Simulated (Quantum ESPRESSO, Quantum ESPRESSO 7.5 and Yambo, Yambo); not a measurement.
# Diamond (Fd-3m, 2 atoms a cell): G0W0 on several meshes in Yambo

Aim: the GW shift of Diamond (Fd-3m, 2 atoms a cell) against the k mesh.

Main program and level: Quantum ESPRESSO 7.5 and Yambo 5.3.0; PBE and many-body steps on it, plane waves.

Most raw output is cut from this account.

## Step 1: The structure

The structure is cubic, space group Fd-3m (No. 227). The conventional cell has a = 3.567 Å, b = 3.567 Å, c = 3.567 Å, α = 90.00°, β = 90.00°, γ = 90.00°. Nearest to C lie 4 C at 1.54 Å.

The cell and positions come from the Crystallography Open Database and are kept as given unless a step says otherwise.

## Step 2: Empty states on the mesh, 10×10×10 mesh, 137 bands

This step: Quantum ESPRESSO 7.5; DFT, PBE, plane waves, norm-conserving pseudopotentials.

The sums over transitions need many empty states on a uniform mesh; this step solves for them.

Input file pw.in:

```
&control
  calculation = 'nscf'
  prefix = 'x'
  outdir = 'o'
  pseudo_dir = 'pseudo'
/
&system
  ibrav = 0
  nat = 2
  ntyp = 1
  ecutwfc = 74.0
  nbnd = 137
  force_symmorphic = .true.
/
&electrons
  conv_thr = 1e-9
  electron_maxstep = 80
  diago_full_acc = .true.
  diago_thr_init = 5e-6
/
ATOMIC_SPECIES
  C 12.011 C.upf
CELL_PARAMETERS angstrom
  -0.0000000000 1.7833700000 1.7833700000
  1.7833700000 0.0000000000 1.7833700000
  1.7833700000 1.7833700000 0.0000000000
ATOMIC_POSITIONS crystal
  C 0.0000000000 0.0000000000 0.0000000000
  C 0.2500000000 0.2500000000 0.2500000000
K_POINTS automatic
  10 10 10 0 0 0
```

The run is started by

```bash
OMP_NUM_THREADS=1 mpirun -n 8 pw.x -nk 4 -in pw.in > pw.out
```

Wall time 9.3 s (8 MPI ranks of Intel Xeon 6975P-C (Granite Rapids), shared host); peak memory 0.45 GiB.

Numbers from this step:

* gap: 4.229 eV
* k of the valence top: 0, 0, 0
* k of the conduction bottom: 0, 0.4, 0.4
* least direct gap: 5.626 eV
* k points computed: 47
* lowest point of the top converged band, above the valence top: 268.4129 eV

On this mesh the gap is 4.229 eV.

The density comes from a self-consistent run that is not shown.

## Step 3: Conversion and set-up

This step: Yambo 5.3.0; conversion and set-up on PBE, plane waves, norm-conserving pseudopotentials.

The states are converted to the many-body program's format and the q mesh is built.

The run is started by

```bash
(cd o/x.save; p2y > p2y.log; mv SAVE ../..); yambo > setup.log
```

## Step 4: 10×10×10

G0W0 replaces the xc potential by the self-energy, built once from these orbitals. Only a window of levels is corrected, while the sums run over the empty bands that the input names.

This step: G0W0 on PBE, plane waves, norm-conserving pseudopotentials.

Input file gw2.in:

```
HF_and_locXC
gw0
dyson
ppa
em1d
rim_cut
RandQpts= 1000000
RandGvec= 1 RL
EXXRLvcs= 74 Ry
VXCRLvcs= 296 Ry
Chimod= "HARTREE"
% BndsRnXp
 1 | 58 |
%
NGsBlkXp= 17 Ry
% LongDrXp
 1 | 1 | 1 |
%
% GbndRnge
 1 | 58 |
%
DysSolver= "n"
ExtendOut
PPAPntXp= 27.21138 eV
% QPkrange
 1 | 1 | 3 | 6 |
 28 | 28 | 3 | 6 |
%
```

The run is started by

```bash
OMP_NUM_THREADS=1 mpirun -n 8 yambo -F gw2.in -J gw2 -C gw2 > gw2.log
```

Numbers from this step:

```
G0W0 gap on the points computed              : 5.472 eV
starting gap on the mesh                     : 4.229 eV
k of the valence top                         : 0, 0, 0
k of the conduction bottom                   : 0, 0.4, 0.4
least direct G0W0 gap on the computed points : 7.387 eV
Z at the valence top                         : 0.8309
Z at the conduction bottom                   : 0.8417
```

The gap on the mesh goes from 4.23 eV to 5.47 eV, a correction of +1.24 eV.

## Step 5: Empty states on the mesh, 6×6×6 mesh, 58 bands

This step: Quantum ESPRESSO 7.5; DFT, PBE, plane waves, norm-conserving pseudopotentials.

Edit pw.in of step 2 so:

```diff
@@ -11,3 +11,3 @@
   ecutwfc = 74.0
-  nbnd = 137
+  nbnd = 58
   force_symmorphic = .true.
@@ -30,2 +30,2 @@
 K_POINTS automatic
-  10 10 10 0 0 0
+  6 6 6 0 0 0
```

The run is started by

```bash
OMP_NUM_THREADS=1 mpirun -n 8 pw.x -nk 4 -in pw.in > pw.out
```

It took 20 s on 8 MPI ranks; peak memory 0.39 GiB.

This step gave:

| Item | Value |
| --- | --- |
| gap | 4.207 eV |
| k of the valence top | 0, 0, 0 |
| k of the conduction bottom | 0, 0.3333, 0.3333 |
| least direct gap | 5.626 eV |
| k points computed | 16 |
| lowest point of the top converged band, above the valence top | 128.6804 eV |

On this mesh the gap is 4.207 eV.

## Step 6: Conversion and set-up

This step: Yambo 5.3.0; conversion and set-up on PBE, plane waves, norm-conserving pseudopotentials.

The run is started by

```bash
(cd o/x.save; p2y > p2y.log; mv SAVE ../..); yambo > setup.log
```

## Step 7: 6×6×6

This step: G0W0 on PBE, plane waves, norm-conserving pseudopotentials.

gw11.in, as its differences from gw2.in of step 4:

```diff
@@ -26,3 +26,3 @@
  1 | 1 | 3 | 6 |
- 28 | 28 | 3 | 6 |
+ 10 | 10 | 3 | 6 |
 %
```

The run is started by

```bash
OMP_NUM_THREADS=1 mpirun -n 8 yambo -F gw11.in -J gw11 -C gw11 > gw11.log
```

This step gave:

```
G0W0 gap on the points computed              : 5.508 eV
starting gap on the mesh                     : 4.207 eV
k of the valence top                         : 0, 0, 0
k of the conduction bottom                   : 0, 0.3333, 0.3333
least direct G0W0 gap on the computed points : 7.386 eV
Z at the valence top                         : 0.8307
Z at the conduction bottom                   : 0.8402
```

Against G0W0 in Yambo (10×10×10 mesh, 58 bands, screening to 231.3 eV, Godby-Needs plasmon pole), the gap moves by +0.036 eV.

## Step 8: Empty states on the mesh, 12×12×12 mesh, 58 bands

This step: Quantum ESPRESSO 7.5; DFT, PBE, plane waves, norm-conserving pseudopotentials.

Edit pw.in of step 5 so:

```diff
@@ -30,2 +30,2 @@
 K_POINTS automatic
-  6 6 6 0 0 0
+  12 12 12 0 0 0
```

The run is started by

```bash
OMP_NUM_THREADS=1 mpirun -n 8 pw.x -nk 4 -in pw.in > pw.out
```

The job ended after 37 s (8 MPI ranks; peak memory 0.4 GiB).

Numbers from this step:

- gap: 4.207 eV
- k of the valence top: 0, 0, 0
- k of the conduction bottom: 0, 0.3333, 0.3333
- least direct gap: 5.626 eV
- k points computed: 72
- lowest point of the top converged band, above the valence top: 128.6804 eV

On this mesh the gap is 4.207 eV.

## Step 9: Conversion and set-up

This step: Yambo 5.3.0; conversion and set-up on PBE, plane waves, norm-conserving pseudopotentials.

The run is started by

```bash
(cd o/x.save; p2y > p2y.log; mv SAVE ../..); yambo > setup.log
```

## Step 10: 12×12×12

This step: G0W0 on PBE, plane waves, norm-conserving pseudopotentials.

gw12.in, as its differences from gw11.in of step 7:

```diff
@@ -26,3 +26,3 @@
  1 | 1 | 3 | 6 |
- 10 | 10 | 3 | 6 |
+ 35 | 35 | 3 | 6 |
 %
```

The run is started by

```bash
OMP_NUM_THREADS=1 mpirun -n 8 yambo -F gw12.in -J gw12 -C gw12 > gw12.log
```

This step gave:

* G0W0 gap on the points computed: 5.515 eV
* starting gap on the mesh: 4.207 eV
* k of the valence top: 0, 0, 0
* k of the conduction bottom: 0, 0.3333, 0.3333
* least direct G0W0 gap on the computed points: 7.388 eV

Against G0W0 in Yambo (10×10×10 mesh, 58 bands, screening to 231.3 eV, Godby-Needs plasmon pole), the gap moves by +0.043 eV.

## Step 11: Side by side

```csv
run,mesh,bands,screening cutoff (eV),DFT gap (eV),gap on the mesh (eV),direct (eV)
10×10×10,10×10×10,58,231.3,4.229,5.472,7.387
6×6×6,6×6×6,58,231.3,4.207,5.508,7.386
12×12×12,12×12×12,58,231.3,4.207,5.515,7.388
```

## Step 12: Results

| Property | Result |
| --- | --- |
| 10×10×10 | 5.472 eV |
| 6×6×6 | 5.508 eV |
| 12×12×12 | 5.515 eV |
| known limits | not at the basis limit; coarse k mesh |

What this shows: 6×6×6: +0.036 eV against 10×10×10, −0.022 eV of it in the start. 12×12×12: +0.043 eV against 10×10×10, −0.022 eV of it in the start. Bands and cutoff are finite, so the gap is not at the basis limit. The miss can reach some tenths of an eV and take either sign; the mesh is an error of its own. In the G0W0 runs levels were corrected at 2 k points alone, so a gap called «on the mesh» is the least over those, and an edge elsewhere would be missed.

[Paths, hosts, dates, memory and timing lines, banners, echoed tables and standing remarks are left out of the program output.]

[Logs are printed without paths, hosts, clocks, repeated set-up lines and the standing remarks that a program may print on its own settings, such as how far it seeks lower states.]

[Runs of the session that timed out or met a known fault of the program may be left out.]

[Hosts, paths, dates, database ids (printed as entryN), source tags and the programs' standing remarks are cut or masked in the printed files.]
